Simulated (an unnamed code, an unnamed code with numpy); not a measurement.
# TiO2: deformation potentials from strained cells, part 2 of 2

Wanted: volume and shear deformation potentials of TiO2, with elastic constants from the same runs. The cell was relaxed beforehand at this level; its volume lies 1.7 % under that of the starting entry.

unnamed code; DFT PBEsol, scalar-relativistic, plane waves, PAW; PAW set soft_1.

So far. Step 5 (Strained cell: uniform, -0.5 %): The pressure is 3.19 GPa.

### Step 7. Strained cell: along x, -0.5 %

The same strain reversed: the difference of the two runs gives the linear term.

The cell differs from the one that the last finished run ended in (a 4.804 → 4.757 Å; other edges change by under 0.2 %).

File input.yaml:

```yaml
crystal:
  lattice:
    - [4.7565891753, 0.0, -0.0081381005]
    - [0.0, 4.8614437169, 0.0]
    - [-0.8611816094, 0.0, 4.9271287575]
  atoms:
    - { symbol: Ti, position: [0.2786372463, 0.4449831665, 0.7136187972] }
    - { symbol: Ti, position: [0.7213627537, 0.9449831665, 0.7863812028] }
    - { symbol: Ti, position: [0.7213627537, 0.5550168335, 0.2863812028] }
    - { symbol: Ti, position: [0.2786372463, 0.0550168335, 0.2136187972] }
    - { symbol: O, position: [0.4437649437, 0.7414034053, 0.9693941599] }
    - { symbol: O, position: [0.5562350563, 0.2414034053, 0.5306058401] }
    - { symbol: O, position: [0.5562350563, 0.2585965947, 0.0306058401] }
    - { symbol: O, position: [0.4437649437, 0.7585965947, 0.4693941599] }
    - { symbol: O, position: [0.0651884645, 0.3278464875, 0.3466835619] }
    - { symbol: O, position: [0.9348115355, 0.8278464875, 0.1533164381] }
    - { symbol: O, position: [0.9348115355, 0.6721535125, 0.6533164381] }
    - { symbol: O, position: [0.0651884645, 0.1721535125, 0.8466835619] }
kpoints:
  mp_grid: { grid: [4, 4, 4] }
hamiltonian:
  xc: pbesol
  pseudopotentials: { kind: paw, paw: { folder: soft_1 }, xc_functional: pbe }
scf:
  occupations: { method: gaussian, width: 0.01 }
  n_extra_bands: 11
output:
  forces: true
  stress: true
  eigenvalues: true
  eigenstates:
    kpoints: [[0.5, 0.0, 0.0], [0.002134491, 0.0, -0.123688321], [0.0, 0.0, 0.0]]
  write_potential: true
  volumetric_format: npy
basis:
  ecutwfc: 600.0
relax:
  adjacent_minimum: "off"
  f_tol: 0.002
  max_steps: 30
```

Command:

```
dft run input.yaml --threads 4 --pin off --max-ram 10240MiB --backend cpu --events-out ev --progress --plain --runs-dir out
```

Numbers of over 12 decimals in the logs are rounded to 6 here.

The program printed:

```text
[...]
Crystal: 12 atoms, lattice volume = 113.900 Å³
Basis set: ecut = 600 eV, 3799 PW (Γ), exchange–correlation on 80×80×80 points (8 copies of the dense FFT grid, shifted against one another)
Bands: 59, of which v1, the nominal top of the filled ones, is band 48 counted from 1 (47 counted from 0)
Symmetry: 4 space group operations
[...]
- { symbol: O, position: [0.442628, 0.741150, 0.970419] }
    - { symbol: O, position: [0.557372, 0.241150, 0.529581] }
    - { symbol: O, position: [0.557372, 0.258850, 0.029581] }
    - { symbol: O, position: [0.442628, 0.758850, 0.470419] }
    - { symbol: O, position: [0.065691, 0.329134, 0.345522] }
    - { symbol: O, position: [0.934309, 0.829134, 0.154478] }
    - { symbol: O, position: [0.934309, 0.670866, 0.654478] }
    - { symbol: O, position: [0.065691, 0.170866, 0.845522] }
[key lines of the parts left out:]
SCF converged after 6 iterations
Free energy (F): -14399.238811 eV
Fermi energy:    11.546356 eV
P = ⅓ Tr σ = 0.9770 GPa (9.770 kbar)
```

The job ended after 18 s (4 threads of Intel Xeon 6975P-C (Granite Rapids), shared host; peak memory 0.77 GiB).

Step by step:

| step | energy less that of the first step (eV) | largest force component (eV/Å) |
| --- | --- | --- |
| 1 | 0.0000 | 0.0487 |
| 2 | -0.0006 | 0.0226 |
| 3 | -0.0007 | 0.0155 |
| 4 | -0.0010 | 0.0081 |
| 5 | -0.0010 | 0.0012 |

Forces are held to the 4 operations that the run works with; a distortion that breaks them can't arise in this run.

Final coordinates:

```xyz
12
Lattice="4.7566 0.0000 -0.0081 0.0000 4.8614 0.0000 -0.8612 0.0000 4.9271" Properties=species:S:1:pos:R:3 pbc="T T T"
Ti    0.7130    2.1645    3.5130
Ti    2.7518    4.5952    3.8696
Ti    3.1824    2.6969    1.4060
Ti    1.1436    0.2662    1.0494
O     1.2697    3.6031    4.7778
O     2.1951    1.1723    2.6048
O     2.6257    1.2584    0.1412
O     1.7003    3.6891    2.3142
O     0.0149    1.6001    1.7019
O     4.3111    4.0308    0.7535
O     3.8805    3.2614    3.2171
O    -0.4157    0.8307    4.1655
```

From the run's Fermi level; bands 1 to 48 are filled. Levels at the listed points:

| k1 | k2 | k3 | band 46 (eV) | band 47 (eV) | band 48 (eV) | band 49 (eV) | band 50 (eV) | band 51 (eV) |
| --- | --- | --- | --- | --- | --- | --- | --- | --- |
| 0.5 | 0 | 0 | -1.931 | -1.613 | -1.236 | 1.104 | 1.762 | 1.821 |
| 0.0021 | 0 | -0.1237 | -1.794 | -1.221 | -1.15 | 1.352 | 1.421 | 1.81 |
| 0 | 0 | 0 | -1.795 | -1.148 | -1.104 | 1.356 | 1.376 | 1.836 |

### Step 8. Strained cell: along y, +0.5 %

A stretch along y gives the potentials and stresses for that axis.

The cell differs from the one that the last finished run ended in (a 4.757 → 4.780 Å, b 4.861 → 4.886 Å).

Changes to input.yaml since step 7:

```diff
@@ -2,5 +2,5 @@
   lattice:
-    - [4.7565891753, 0.0, -0.0081381005]
-    - [0.0, 4.8614437169, 0.0]
-    - [-0.8611816094, 0.0, 4.9271287575]
+    - [4.7804916335, 0.0, -0.0081381005]
+    - [0.0, 4.8857509355, 0.0]
+    - [-0.8655091551, 0.0, 4.9271287575]
   atoms:
```

The program printed:

```text
[...]
Crystal: 12 atoms, lattice volume = 115.045 Å³
Basis set: ecut = 600 eV, 3823 PW (Γ), exchange–correlation on 80×80×80 points (8 copies of the dense FFT grid, shifted against one another)
Bands: 59, of which v1, the nominal top of the filled ones, is band 48 counted from 1 (47 counted from 0)
Symmetry: 4 space group operations
[...]
- { symbol: O, position: [0.444478, 0.740927, 0.968860] }
    - { symbol: O, position: [0.555522, 0.240927, 0.531140] }
    - { symbol: O, position: [0.555522, 0.259073, 0.031140] }
    - { symbol: O, position: [0.444478, 0.759073, 0.468860] }
    - { symbol: O, position: [0.065310, 0.328817, 0.346166] }
    - { symbol: O, position: [0.934690, 0.828817, 0.153834] }
    - { symbol: O, position: [0.934690, 0.671183, 0.653834] }
    - { symbol: O, position: [0.065310, 0.171183, 0.846166] }
[key lines of the parts left out:]
SCF converged after 6 iterations
Free energy (F): -14399.238383 eV
Fermi energy:    11.379716 eV
P = ⅓ Tr σ = -1.1318 GPa (-11.318 kbar)
```

Run time: 17 s. Hardware: 4 threads; peak memory 0.76 GiB.

From the run's Fermi level; bands 1 to 48 are filled. Levels at the listed points:

| k1 | k2 | k3 | band 46 (eV) | band 47 (eV) | band 48 (eV) | band 49 (eV) | band 50 (eV) | band 51 (eV) |
| --- | --- | --- | --- | --- | --- | --- | --- | --- |
| 0.5 | 0 | 0 | -1.911 | -1.628 | -1.235 | 1.116 | 1.745 | 1.8 |
| 0.0021 | 0 | -0.1237 | -1.825 | -1.225 | -1.158 | 1.323 | 1.421 | 1.793 |
| 0 | 0 | 0 | -1.778 | -1.147 | -1.116 | 1.327 | 1.375 | 1.821 |

### Step 9. Strained cell: along y, -0.5 %

The same strain reversed: the difference of the two runs gives the linear term.

The cell differs from the one that the last finished run ended in (b 4.886 → 4.837 Å).

Changes to input.yaml since step 8:

```diff
@@ -3,3 +3,3 @@
     - [4.7804916335, 0.0, -0.0081381005]
-    - [0.0, 4.8857509355, 0.0]
+    - [0.0, 4.8371364983, 0.0]
     - [-0.8655091551, 0.0, 4.9271287575]
```

The program printed:

```text
[...]
Crystal: 12 atoms, lattice volume = 113.900 Å³
Basis set: ecut = 600 eV, 3807 PW (Γ), exchange–correlation on 80×80×80 points (8 copies of the dense FFT grid, shifted against one another)
Bands: 59, of which v1, the nominal top of the filled ones, is band 48 counted from 1 (47 counted from 0)
Symmetry: 4 space group operations
[...]
- { symbol: O, position: [0.443109, 0.741852, 0.969925] }
    - { symbol: O, position: [0.556891, 0.241852, 0.530075] }
    - { symbol: O, position: [0.556891, 0.258148, 0.030075] }
    - { symbol: O, position: [0.443109, 0.758148, 0.469925] }
    - { symbol: O, position: [0.065045, 0.326922, 0.347189] }
    - { symbol: O, position: [0.934955, 0.826922, 0.152811] }
    - { symbol: O, position: [0.934955, 0.673078, 0.652811] }
    - { symbol: O, position: [0.065045, 0.173078, 0.847189] }
[key lines of the parts left out:]
SCF converged after 4 iterations
Free energy (F): -14399.238295 eV
Fermi energy:    11.548479 eV
P = ⅓ Tr σ = 1.1789 GPa (11.789 kbar)
```

Wall time 18 s (4 threads); peak memory 0.8 GiB.

From the run's Fermi level; bands 1 to 48 are filled. Levels at the listed points:

| k1 | k2 | k3 | band 46 (eV) | band 47 (eV) | band 48 (eV) | band 49 (eV) | band 50 (eV) | band 51 (eV) |
| --- | --- | --- | --- | --- | --- | --- | --- | --- |
| 0.5 | 0 | 0 | -1.918 | -1.613 | -1.206 | 1.135 | 1.778 | 1.799 |
| 0.0021 | 0 | -0.1237 | -1.78 | -1.216 | -1.179 | 1.337 | 1.453 | 1.809 |
| 0 | 0 | 0 | -1.764 | -1.14 | -1.135 | 1.34 | 1.41 | 1.844 |

### Step 10. Strained cell: along z, +0.5 %

A stretch along z gives the potentials and stresses for that axis.

The cell differs from the one that the last finished run ended in (b 4.837 → 4.861 Å, c 5.003 → 5.027 Å).

Changes to input.yaml since step 9:

```diff
@@ -2,5 +2,5 @@
   lattice:
-    - [4.7804916335, 0.0, -0.0081381005]
-    - [0.0, 4.8371364983, 0.0]
-    - [-0.8655091551, 0.0, 4.9271287575]
+    - [4.7804916335, 0.0, -0.008178791]
+    - [0.0, 4.8614437169, 0.0]
+    - [-0.8655091551, 0.0, 4.9517644012]
   atoms:
```

The program printed:

```text
[...]
Crystal: 12 atoms, lattice volume = 115.045 Å³
Basis set: ecut = 600 eV, 3837 PW (Γ), exchange–correlation on 80×80×90 points (8 copies of the dense FFT grid, shifted against one another)
Bands: 59, of which v1, the nominal top of the filled ones, is band 48 counted from 1 (47 counted from 0)
Symmetry: 4 space group operations
[...]
- { symbol: O, position: [0.444375, 0.741504, 0.967482] }
    - { symbol: O, position: [0.555625, 0.241504, 0.532518] }
    - { symbol: O, position: [0.555625, 0.258496, 0.032518] }
    - { symbol: O, position: [0.444375, 0.758496, 0.467482] }
    - { symbol: O, position: [0.064313, 0.325766, 0.348896] }
    - { symbol: O, position: [0.935687, 0.825766, 0.151104] }
    - { symbol: O, position: [0.935687, 0.674234, 0.651104] }
    - { symbol: O, position: [0.064313, 0.174234, 0.848896] }
[key lines of the parts left out:]
SCF converged after 3 iterations
Free energy (F): -14399.239161 eV
Fermi energy:    11.391903 eV
P = ⅓ Tr σ = -0.8856 GPa (-8.856 kbar)
```

The job ended after 18 s (4 threads; peak memory 0.79 GiB).

From the run's Fermi level; bands 1 to 48 are filled. Levels at the listed points:

| k1 | k2 | k3 | band 46 (eV) | band 47 (eV) | band 48 (eV) | band 49 (eV) | band 50 (eV) | band 51 (eV) |
| --- | --- | --- | --- | --- | --- | --- | --- | --- |
| 0.5 | 0 | 0 | -1.932 | -1.641 | -1.243 | 1.125 | 1.738 | 1.761 |
| 0.0021 | 0 | -0.1237 | -1.825 | -1.254 | -1.171 | 1.319 | 1.438 | 1.783 |
| 0 | 0 | 0 | -1.769 | -1.178 | -1.125 | 1.32 | 1.394 | 1.801 |

### Step 11. Strained cell: along z, -0.5 %

The opposite sign, so that central differences cancel the even orders.

The cell differs from the one that the last finished run ended in (c 5.027 → 4.978 Å).

Changes to input.yaml since step 10:

```diff
@@ -2,5 +2,5 @@
   lattice:
-    - [4.7804916335, 0.0, -0.008178791]
+    - [4.7804916335, 0.0, -0.00809741]
     - [0.0, 4.8614437169, 0.0]
-    - [-0.8655091551, 0.0, 4.9517644012]
+    - [-0.8655091551, 0.0, 4.9024931137]
   atoms:
```

The program printed:

```text
[...]
Crystal: 12 atoms, lattice volume = 113.900 Å³
Basis set: ecut = 600 eV, 3811 PW (Γ), exchange–correlation on 80×80×80 points (8 copies of the dense FFT grid, shifted against one another)
Bands: 59, of which v1, the nominal top of the filled ones, is band 48 counted from 1 (47 counted from 0)
Symmetry: 4 space group operations
[...]
- { symbol: O, position: [0.443188, 0.741275, 0.971271] }
    - { symbol: O, position: [0.556812, 0.241275, 0.528729] }
    - { symbol: O, position: [0.556812, 0.258725, 0.028729] }
    - { symbol: O, position: [0.443188, 0.758725, 0.471271] }
    - { symbol: O, position: [0.066205, 0.330335, 0.344169] }
    - { symbol: O, position: [0.933795, 0.830335, 0.155831] }
    - { symbol: O, position: [0.933795, 0.669665, 0.655831] }
    - { symbol: O, position: [0.066205, 0.169665, 0.844169] }
[key lines of the parts left out:]
SCF converged after 4 iterations
Free energy (F): -14399.239246 eV
Fermi energy:    11.542178 eV
P = ⅓ Tr σ = 0.9041 GPa (9.041 kbar)
```

The job ended after 18 s (4 threads; peak memory 0.77 GiB).

From the run's Fermi level; bands 1 to 48 are filled. Levels at the listed points:

| k1 | k2 | k3 | band 46 (eV) | band 47 (eV) | band 48 (eV) | band 49 (eV) | band 50 (eV) | band 51 (eV) |
| --- | --- | --- | --- | --- | --- | --- | --- | --- |
| 0.5 | 0 | 0 | -1.907 | -1.605 | -1.206 | 1.117 | 1.778 | 1.836 |
| 0.0021 | 0 | -0.1237 | -1.781 | -1.201 | -1.165 | 1.335 | 1.429 | 1.809 |
| 0 | 0 | 0 | -1.784 | -1.132 | -1.117 | 1.339 | 1.384 | 1.857 |

### Step 12. Deformation potentials

Levels of different cells share no zero. Differences between bands need none; single edges are taken against the potential at the nuclei and a deep semicore band.

This step: DFT PBEsol, scalar-relativistic, plane waves, PAW; PAW set soft_1 (unnamed code with numpy post-processing).

Numbers from this step:

```yaml
modulus_for_uniform_scaling_voigt: 200.7 GPa
conduction_volume_potential: 3.247 eV, from the deepest semicore band
valence_volume_potential: 1.718 eV, from the deepest semicore band
longitudinal_constants: 353.8, 407.3, 310.8 GPa, along x, y and z of the run's Cartesian frame, ions relaxed
volume_deformation_potential_of_the_gap: 1.529 eV, dE_gap/dlnV
```

Central differences at +-0.005; hydro per unit volume strain; mean over a degenerate set; potential at the nuclei: smooth potential under a Gaussian of 0.2 Å, mean over atoms; neither reference gives absolute potentials; axial rows are left out, since a level close to the edge can cross it under strain. Deformation, by row:

| strain | band | point | kx (Å⁻¹) | ky (Å⁻¹) | kz (Å⁻¹) | dE/d(strain), from the electrostatic potential at the nuclei (eV) | the same from the deepest semicore band (eV) | lowest branch less the mean (eV) | highest branch less the mean (eV) |
| --- | --- | --- | --- | --- | --- | --- | --- | --- | --- |
| hydro | conduction | Y | -0.657 | 0 | -0.115 | 2.06 | 3.247 | - | - |
| hydro | conduction | (0,0,0.12) | 0.003 | 0 | -0.157 | -1.317 | -0.129 | - | - |
| hydro | valence | Γ | 0 | 0 | 0 | 0.531 | 1.718 | - | - |

One per cent more volume, by uniform scaling, moves the gap of 2.25 eV by +15 meV.

### Step 13. Results

```yaml
modulus_for_uniform_scaling_voigt: 200.7 GPa
conduction_volume_potential: 3.247 eV, from the deepest semicore band
valence_volume_potential: 1.718 eV, from the deepest semicore band
longitudinal_constants: 353.8, 407.3, 310.8 GPa, along x, y and z of the run's Cartesian frame, ions relaxed
volume_deformation_potential_of_the_gap: 1.529 eV, dE_gap/dlnV
```

**Reading.** The gap changes by 1.53 eV per unit of uniform volume strain; no pressure coefficient is given, since the simple scheme used here fails for monoclinic and triclinic cells, for very soft cells and where levels near the edge can cross. Uniform shrinking of the cell narrows the gap. Differences between bands need no reference. Shifts of a single edge depend on the reference, and neither one used here is absolute. The PAW files were made for PBE, whichever functional acts on the valence electrons.

[Launcher and loader lines and one remark on files are left out of these logs.]

[Logs are printed without paths, hosts, clocks, repeated set-up lines and the standing remarks that a program may print on its own settings, such as how far it seeks lower states.]

[Hosts, paths, dates, database ids (printed as entryN), source tags and the programs' standing remarks are cut or masked in the printed files.]
